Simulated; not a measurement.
# Sharvin conductance of Tc (P6_3/mmc), part 2 of 3

Aim: how many channels does Tc (P6_3/mmc) offer at the Fermi level, and how does that depend on direction?

unnamed code; plane-wave DFT, PBE, PAW files; ballistic transport by layer matching (Landauer), zero bias.

So far, lead conductance per cell (G₀): step 3 (current along the normal of (001)) 1.49.

## (5) Current along the normal of (102)

The cell is set up so that its first two vectors span the (102) plane. A perfect crystal passes every channel, so the count of right-moving states at the Fermi level is the result.

This run holds the same structure in another cell (a 2.740 → 6.470 Å, b 4.398 → 2.740 Å, c 4.746 → 4.398 Å, β 90.0 → 47.2°).

Contents of input.yaml:

```yaml
crystal:
  lattice:
    - [6.4703326035, 0.0, 0.0]
    - [0.0, 2.74, 0.0]
    - [2.9893987196, 0.0, 3.2258176166]
  atoms:
    - { symbol: Tc, position: [0.6666666667, 0.0, 0.0833333333] }
    - { symbol: Tc, position: [0.8333333333, 0.5, 0.4166666667] }
    - { symbol: Tc, position: [0.1666666667, 0.5, 0.5833333333] }
    - { symbol: Tc, position: [0.3333333333, 0.0, 0.9166666667] }
hamiltonian:
  xc: pbe
scf:
  occupations: { method: fermi_dirac, width: 0.05 }
kpoints:
  mp_grid: { grid: [9, 14, 12] }
output:
  transmission:
    leads: [[0, 0]]
    kmesh: [18, 30]
    e_range: [-0.27, 0.27]
    de: 0.036
```

The run is started by

```sh
$ dft run input.yaml --threads 4 --pin off --max-ram 15360MiB --backend cpu --events-out ev --progress --plain --runs-dir out
```

Numbers of over 12 decimals in the logs are rounded to 6 here.

The program printed:

```text
Warning: crystal.symmetry: narrowed to the stabiliser of the k-point mesh — unitary ops 16 → 8; excluded 8 operations that carry a point of the 9×14×12 mesh (shift [0, 0, 0]) off the mesh (the run samples exactly the mesh kpoints.mp_grid names, as under crystal.symmetry.detect: false, and its converged state has the mesh's symmetry, not the crystal's; ε∞, the Born charges and the force constants of a linear response (`dielectric:` by the response, `phonons.method: dfpt`) are averaged over those of the crystal's operations that the state keeps within a tolerance, where `mesh_tensors`, `unaveraged_element` or `gamma_mean_max_change_ev_ang2` stands beside them; [rest of the remark cut]
[...]
Crystal: 4 atoms, lattice volume = 57.190 Å³
Basis set: ecut = 500 eV, 1433 PW (Γ)
Bands: 36, of which v1, the nominal top of the filled ones, is band 30 counted from 1 (29 counted from 0)
Symmetry: 8 space group operations
k-points: 440 of 1512
[...]
SCF iter   1: F=—  HF=-21592.784870 eV  |F-HF|=—  |Δ(HF+E_count)|=         —  Δρ=5.50e-2  dr2=1.68e0  ethr=3.10e-3  ⟨swp⟩=4.7  Hψ=52591  notcnv=0
[...]
SCF iter   7: F=-21592.194634 eV  HF=-21592.194634 eV  |F-HF|=6.84e-10  |Δ(HF+E_count)|=   3.33e-8  Δρ=3.04e-6  dr2=3.50e-9  ethr=1.67e-10  ⟨swp⟩=3.3  Hψ=32960  notcnv=0
the search or the solves at the SCF's close seem to have found levels that the self-consistency loop had missed (the run counts 6). By its estimate they hold under 1e-12 electrons; where the run keeps them, the occupations were computed again with them
SCF 1 converged in 7 iterations: F = -21592.194634 eV  dr2 = 3.50e-9
[...]
transmission: 160 of 1600 steps passed
transmission: 320 of 1600 steps passed
[...]
transmission: 1600 of 1600 steps passed
SCF converged after 7 iterations
Free energy (F): -21592.194634 eV
[...]
Internal energy: -21592.165183 eV  (E = F + TS)
E sigma→0 (E₀):  -21592.179909 eV
Entropy (-TS):   -0.029451 eV (-7.363 meV/atom)
Fermi energy:    22.371727 eV
[...]
--- Band table (eV; the first three rows and the last of 440) ---
  k-point 0: bands = [... 26 lower, 21.4609, 21.5505, 21.5506, 21.8781, 22.2625, 22.2630, 24.0547, 24.9198, ... 2 higher]
  k-point 1: bands = [... 26 lower, 21.4573, 21.5548, 21.8203, 22.1744, 22.3099, 22.3288, 23.3897, 24.9542, ... 2 higher]
  k-point 2: bands = [... 26 lower, 21.0917, 21.5709, 21.6816, 22.3240, 22.5308, 22.7476, 22.7970, 24.8266, ... 2 higher]
  k-point 439: bands = [... 26 lower, 21.8604, 21.8604, 22.2356, 22.2356, 25.2904, 25.2904, 25.5876, 25.5876, ... 2 higher]
--- Transmission ---
  basis      : 179 plane waves across, 10 finite elements along
  points     : 160, standing for a mesh of 18 x 30
[...]
crystal 0  : Tc4, at the sites [0, 0], period 3.2258 Å: whole cells are its period
[...]
filled         : 0.5 meV under the level at which it is neutral
    channels       : 3.740741e0 a spin
[...]
```

Elapsed: 18 min, on 4 threads of Arm Neoverse V2, shared host; peak memory 0.99 GiB; 51 min of CPU time.

Numbers from this step:

- free energy: -21592.1946 eV
- energy at zero smearing: -21592.1799 eV
- Fermi energy: 22.37 eV
- cell area: 17.73 Å²
- ballistic conductance of the lead: 1.64e15 S/m²
- estimated errors of the lead's conductance: 0, 2.9, 0 % (band edges, k-mesh, distance from neutral)
- lead conductance per cell: 3.757 G₀

Per spin. Table of open channels, zone mean, lead by energy, zero at the Fermi level:

```csv
energy (eV),"open channels, zone mean, lead"
-0.270,4.1
-0.234,4.07
-0.198,4.09
-0.162,4.02
-0.126,3.88
-0.090,3.8
-0.054,3.73
-0.018,3.79
0.018,3.74
0.054,3.74
0.090,3.71
0.126,3.73
0.162,3.73
0.198,3.74
0.234,3.80
0.270,3.76
```

Open channels over k1 and k2. At -0.0180 eV from the Fermi level (the log's summary may quote the solved energy on the other side of it).

Ten even steps from '0' (2.00) to '9' (7.07), each cell a mean:
```
853333477777433335
943323556765532334
432200555455500223
011111100000111111
000000111111100000
000100113331100100
100023321112332000
111355431013455311
334644342324344643
346865365356356864
377997575657579977
357975375357357975
334644343334344643
122455431013455422
200134431013443100
000100113331100100
000000112221100000
000000001110000000
231100433233400113
843323556765532334
953233567776533235
746333377777333364
```
Columns: k1 (b1) from -0.5 to 0.444; rows upwards: k2 (b2) from -0.5 to 0.467.

K parallel (0, 0); listed up to 1.5 Å⁻¹. Table of Im kz of the slowest decaying states by energy, zero at the Fermi level:

| energy (eV) | decay 1 (Å⁻¹) | decay 2 (Å⁻¹) | decay 3 (Å⁻¹) | decay 4 (Å⁻¹) |
| --- | --- | --- | --- | --- |
| -0.270 | 0.148 | 0.250 | 0.274 | 0.295 |
| -0.234 | 0.168 | 0.235 | 0.242 | 0.314 |
| -0.198 | 0.185 | 0.195 | 0.232 | 0.332 |
| -0.162 | 0.149 | 0.199 | 0.216 | 0.348 |
| -0.126 | 0.0837 | 0.109 | 0.212 | 0.269 |
| -0.090 | 0.223 | 0.305 | 0.377 | 0.378 |
| -0.054 | 0.232 | 0.328 | 0.380 | 0.390 |
| -0.018 | 0.241 | 0.347 | 0.382 | 0.402 |
| 0.018 | 0.0291 | 0.248 | 0.363 | 0.384 |
| 0.054 | 0.0501 | 0.255 | 0.377 | 0.386 |
| 0.090 | 0.0596 | 0.261 | 0.387 | 0.389 |
| 0.126 | 0.0641 | 0.267 | 0.389 | 0.401 |
| 0.162 | 0.0656 | 0.272 | 0.390 | 0.412 |
| 0.198 | 0.0645 | 0.276 | 0.392 | 0.422 |
| 0.234 | 0.0613 | 0.280 | 0.393 | 0.432 |
| 0.270 | 0.0557 | 0.283 | 0.394 | 0.441 |

The ballistic conductance of the lead is 1.6e15 S/m², 18 % over the 1.4e15 S/m² of the last finished run.

## (6) Sums over the Fermi surface

This step: plane-wave DFT, PBE, PAW files; ballistic transport by layer matching (Landauer), zero bias; Drude sums at 300 K from the states by energy.

This step gave:

```yaml
neutral_level: 9.92e-4 eV from the run's Fermi level
dos_at_the_fermi_level: 1.878 states/eV a cell
dos_at_the_fermi_level_per_atom: 0.9389 states/eV an atom
plasma_energies: 7.557, 7.557, 9.272 eV
r_m_s_fermi_speed: 623591 m/s
resistivity_x_relaxation_time_principal_values: 5.69e-22, 8.57e-22, 8.57e-22 Ω m s
resistivity_x_relaxation_time: 7.33e-22 Ω m s
```

Conductivity over relaxation time, 300 K, Cartesian axes of the cell (S/(m s)):

```
1167089999999999934464                   -708                      0
                  -708 1167089999999999934464                      0
                     0                      0 1757030000000000065536
```

The density of states, thermal kernel of 300 K by energy, zero at the neutral level; read off at these points:

energy (eV), density of states, thermal kernel of 300 K (states/eV a cell) and a bar from the least value:
```
    -1.50       2.61 ##################
    -1.35       2.81 #####################
    -1.20       2.91 #######################
    -1.05       3.30 #############################
    -1.00       3.32 #############################
    -0.95       3.12 ##########################
    -0.80       2.85 ######################
    -0.65       3.10 ##########################
    -0.50       3.35 ##############################
    -0.35       2.63 ###################
    -0.20       2.54 #################
    -0.05       1.97 ########
     0.00       1.88 #######
     0.05       1.84 ######
     0.20       1.81 ######
     0.35       1.78 #####
     0.50       1.70 ####
     0.65       1.63 ###
     0.80       1.56 ##
     0.95       1.51 #
     1.05       1.48 #
     1.20       1.45 
     1.35       1.44 
     1.50       1.45
```

The squared plasma energy by chemical potential, zero at the neutral level:

```csv
chemical potential (eV),xx = yy (eV²),zz (eV²)
-1.50,52.0,72.7
-1.40,54.7,69.4
-1.30,59.9,67.1
-1.20,64.0,65.5
-1.10,65.1,64.1
-1.00,63.1,68.4
-0.90,62.4,72.8
-0.80,64.8,77.1
-0.65,69.3,80.6
-0.55,69.2,81.0
-0.45,67.2,82.4
-0.35,64.7,83.3
-0.25,61.8,83.6
-0.15,59.2,84.8
-0.05,57.5,85.6
0.00,57.1,86.0
0.05,56.9,86.1
0.15,56.7,86.0
0.25,56.9,85.6
0.35,57.6,85.3
0.45,58.7,86.6
0.55,59.9,88.1
0.65,61.3,90.5
0.80,63.1,93.3
0.90,64.1,91.6
1.00,65.2,89.6
1.10,66.4,87.7
1.20,67.5,85.8
1.30,68.6,84.1
1.40,69.6,82.5
1.50,70.5,81.2
```

The last column is rho x lambda for a spherical Fermi surface alone. Sharvin, by row:

| run | G per area (S/m²) | 0.75 / (G per area) (Ω m²) |
| --- | --- | --- |
| hkl001 | 1.78e15 | 4.21e-16 |
| hkl100 | 1.39e15 | 5.39e-16 |
| hkl102 | 1.64e15 | 4.57e-16 |

## (7) Transmission mesh of span 20 Å

This rung of the mesh ladder takes 10×10 points.

This step: plane-wave DFT, PBE, PAW files; ballistic transport by layer matching (Landauer), zero bias.

System of this step: Tc. It takes space group P6_3/mmc (No. 194, hexagonal). Conventional cell: a = 2.740 Å, b = 2.740 Å, c = 4.398 Å, α = 90.00°, β = 90.00°, γ = 120.00°. Nearest to Tc lie 12 Tc at 2.71 to 2.74 Å. built on the (0 0 1) plane.

Contents of input.yaml:

```yaml
crystal:
  lattice:
    - [2.74, 0.0, 0.0]
    - [-1.37, 2.3729096064, 0.0]
    - [0.0, 0.0, 4.398]
  atoms:
    - { symbol: Tc, position: [0.3333333333, 0.6666666667, 0.25] }
    - { symbol: Tc, position: [0.6666666667, 0.3333333333, 0.75] }
hamiltonian:
  xc: pbe
scf:
  occupations: { method: fermi_dirac, width: 0.05 }
kpoints:
  mp_grid: { grid: [17, 17, 9] }
output:
  transmission:
    leads: [[0, 0]]
    kmesh: [10, 10]
    e_range: [-0.27, 0.27]
    de: 0.036
```

The program printed:

```text
[...]
Crystal: 2 atoms, lattice volume = 28.595 Å³
Basis set: ecut = 500 eV, 713 PW (Γ)
Bands: 19, of which v1, the nominal top of the filled ones, is band 15 counted from 1 (14 counted from 0)
Symmetry: 24 space group operations
[...]
k-points: 165 of 2601
[...]
SCF iter   1: F=—  HF=-10796.390911 eV  |F-HF|=—  |Δ(HF+E_count)|=         —  Δρ=5.52e-2  dr2=8.45e-1  ethr=3.10e-3  ⟨swp⟩=5.0  Hψ=12528  notcnv=0
[...]
SCF iter   6: F=-10796.095641 eV  HF=-10796.095641 eV  |F-HF|=1.70e-9  |Δ(HF+E_count)|=   4.09e-8  Δρ=6.84e-6  dr2=5.34e-9  ethr=3.33e-10  ⟨swp⟩=2.4  Hψ=6706  notcnv=0
SCF 1 converged in 6 iterations: F = -10796.095641 eV  dr2 = 5.34e-9
[...]
transmission: 16 of 112 steps passed
transmission: 24 of 112 steps passed
[...]
transmission: 112 of 112 steps passed
SCF converged after 6 iterations
Free energy (F): -10796.095641 eV
[...]
Internal energy: -10796.079507 eV  (E = F + TS)
E sigma→0 (E₀):  -10796.087574 eV
Entropy (-TS):   -0.016134 eV (-8.067 meV/atom)
Fermi energy:    22.372723 eV
[...]
--- Band table (eV; the first three rows and the last of 165) ---
  k-point 0: bands = [... 11 lower, 20.8339, 20.8907, 21.5510, 21.5510, 22.2633, 22.2633, 24.0547, 24.9206]
  k-point 1: bands = [... 11 lower, 20.7635, 20.8182, 21.4695, 21.4695, 22.4475, 22.4475, 23.6500, 24.9301]
  k-point 2: bands = [... 11 lower, 20.6469, 20.6469, 21.2633, 21.2633, 22.6863, 22.8916, 22.8916, 24.9117]
  k-point 164: bands = [... 11 lower, 19.2776, 20.5726, 20.6332, 22.2145, 22.5032, 24.9632, 25.0703, 31.3639]
--- Transmission ---
  basis      : 61 plane waves across, 8 finite elements along
  points     : 14, standing for a mesh of 10 x 10
[...]
crystal 0  : Tc2, at the sites [0, 0], period 4.3980 Å: whole cells are its period
[...]
filled         : 13.8 meV over the level at which it is neutral
    channels       : 1.380000e0 a spin
[...]
slowest decay  : 0.0563 /Å at (0.1000, 0.1000)
```

Wall time 4.5 s (4 threads); peak memory 0.36 GiB.

The run finished with changed settings (output.transmission.kmesh = [10, 10]); it serves as a test.

## (8) Transmission mesh of span 40 Å

This rung of the mesh ladder takes 18×18 points.

Edit input.yaml of step 7 so:

```diff
@@ -17,3 +17,3 @@
     leads: [[0, 0]]
-    kmesh: [10, 10]
+    kmesh: [18, 18]
     e_range: [-0.27, 0.27]
```

The program printed:

```text
[...]
Crystal: 2 atoms, lattice volume = 28.595 Å³
Basis set: ecut = 500 eV, 713 PW (Γ)
Bands: 19, of which v1, the nominal top of the filled ones, is band 15 counted from 1 (14 counted from 0)
Symmetry: 24 space group operations
[...]
k-points: 165 of 2601
[...]
SCF iter   1: F=—  HF=-10796.390911 eV  |F-HF|=—  |Δ(HF+E_count)|=         —  Δρ=5.52e-2  dr2=8.45e-1  ethr=3.10e-3  ⟨swp⟩=5.0  Hψ=12528  notcnv=0
[...]
SCF iter   6: F=-10796.095641 eV  HF=-10796.095641 eV  |F-HF|=1.70e-9  |Δ(HF+E_count)|=   4.09e-8  Δρ=6.84e-6  dr2=5.34e-9  ethr=3.33e-10  ⟨swp⟩=2.4  Hψ=6706  notcnv=0
SCF 1 converged in 6 iterations: F = -10796.095641 eV  dr2 = 5.34e-9
[...]
transmission: 32 of 296 steps passed
transmission: 64 of 296 steps passed
[...]
transmission: 296 of 296 steps passed
SCF converged after 6 iterations
Free energy (F): -10796.095641 eV
[...]
Internal energy: -10796.079507 eV  (E = F + TS)
E sigma→0 (E₀):  -10796.087574 eV
Entropy (-TS):   -0.016134 eV (-8.067 meV/atom)
Fermi energy:    22.372723 eV
[...]
--- Band table (eV; the first three rows and the last of 165) ---
  k-point 0: bands = [... 11 lower, 20.8339, 20.8907, 21.5510, 21.5510, 22.2633, 22.2633, 24.0547, 24.9206]
  k-point 1: bands = [... 11 lower, 20.7635, 20.8182, 21.4695, 21.4695, 22.4475, 22.4475, 23.6500, 24.9301]
  k-point 2: bands = [... 11 lower, 20.6469, 20.6469, 21.2633, 21.2633, 22.6863, 22.8916, 22.8916, 24.9117]
  k-point 164: bands = [... 11 lower, 19.2776, 20.5726, 20.6332, 22.2145, 22.5032, 24.9632, 25.0703, 31.3639]
--- Transmission ---
  basis      : 61 plane waves across, 8 finite elements along
  points     : 37, standing for a mesh of 18 x 18
[...]
crystal 0  : Tc2, at the sites [0, 0], period 4.3980 Å: whole cells are its period
[...]
filled         : 4.5 meV under the level at which it is neutral
    channels       : 1.506173e0 a spin
[...]
```

Elapsed: 9.6 s, on 4 threads; peak memory 0.36 GiB.

The run finished with changed settings (output.transmission.kmesh = [18, 18]); it serves as a test.

## (9) Transmission mesh of span 130 Å: output.transmission.kmesh = [56, 56]

This rung of the mesh ladder takes 56×56 points.

Edit input.yaml of step 8 so:

```diff
@@ -17,3 +17,3 @@
     leads: [[0, 0]]
-    kmesh: [18, 18]
+    kmesh: [56, 56]
     e_range: [-0.27, 0.27]
```

The program printed:

```text
[...]
Crystal: 2 atoms, lattice volume = 28.595 Å³
Basis set: ecut = 500 eV, 713 PW (Γ)
Bands: 19, of which v1, the nominal top of the filled ones, is band 15 counted from 1 (14 counted from 0)
Symmetry: 24 space group operations
[...]
k-points: 165 of 2601
[...]
SCF iter   1: F=—  HF=-10796.390911 eV  |F-HF|=—  |Δ(HF+E_count)|=         —  Δρ=5.52e-2  dr2=8.45e-1  ethr=3.10e-3  ⟨swp⟩=5.0  Hψ=12528  notcnv=0
[...]
SCF iter   6: F=-10796.095641 eV  HF=-10796.095641 eV  |F-HF|=1.70e-9  |Δ(HF+E_count)|=   4.09e-8  Δρ=6.84e-6  dr2=5.34e-9  ethr=3.33e-10  ⟨swp⟩=2.4  Hψ=6706  notcnv=0
SCF 1 converged in 6 iterations: F = -10796.095641 eV  dr2 = 5.34e-9
[...]
transmission: 232 of 2320 steps passed
transmission: 464 of 2320 steps passed
[...]
transmission: 2320 of 2320 steps passed
SCF converged after 6 iterations
Free energy (F): -10796.095641 eV
[...]
Internal energy: -10796.079507 eV  (E = F + TS)
E sigma→0 (E₀):  -10796.087574 eV
Entropy (-TS):   -0.016134 eV (-8.067 meV/atom)
Fermi energy:    22.372723 eV
[...]
--- Band table (eV; the first three rows and the last of 165) ---
  k-point 0: bands = [... 11 lower, 20.8339, 20.8907, 21.5510, 21.5510, 22.2633, 22.2633, 24.0547, 24.9206]
  k-point 1: bands = [... 11 lower, 20.7635, 20.8182, 21.4695, 21.4695, 22.4475, 22.4475, 23.6500, 24.9301]
  k-point 2: bands = [... 11 lower, 20.6469, 20.6469, 21.2633, 21.2633, 22.6863, 22.8916, 22.8916, 24.9117]
  k-point 164: bands = [... 11 lower, 19.2776, 20.5726, 20.6332, 22.2145, 22.5032, 24.9632, 25.0703, 31.3639]
--- Transmission ---
  basis      : 61 plane waves across, 8 finite elements along
  points     : 290, standing for a mesh of 56 x 56
[...]
crystal 0  : Tc2, at the sites [0, 0], period 4.3980 Å: whole cells are its period
[...]
filled         : 0.4 meV under the level at which it is neutral
    channels       : 1.465561e0 a spin
[...]
slowest decay  : 0.0159 /Å at (0.1250, 0.1250)
```

Elapsed: 70 s, on 4 threads; peak memory 0.36 GiB.

Numbers from this step:

```
free energy                                : -10796.0956 eV
energy at zero smearing                    : -10796.0876 eV
cell area                                  : 6.502 Å²
ballistic conductance of the lead          : 1.76e15 S/m²
estimated errors of the lead's conductance : 0, 1.6, 0 % (band edges, k-mesh, distance from neutral)
lead conductance per cell                  : 1.475 G₀
```

(Part 2 of 3 ends here.)

[Logs are printed without paths, hosts, clocks, repeated set-up lines and the standing remarks that a program may print on its own settings, such as how far it seeks lower states.]

[Hosts, paths, dates, database ids (printed as entryN), source tags and the programs' standing remarks are cut or masked in the printed files.]
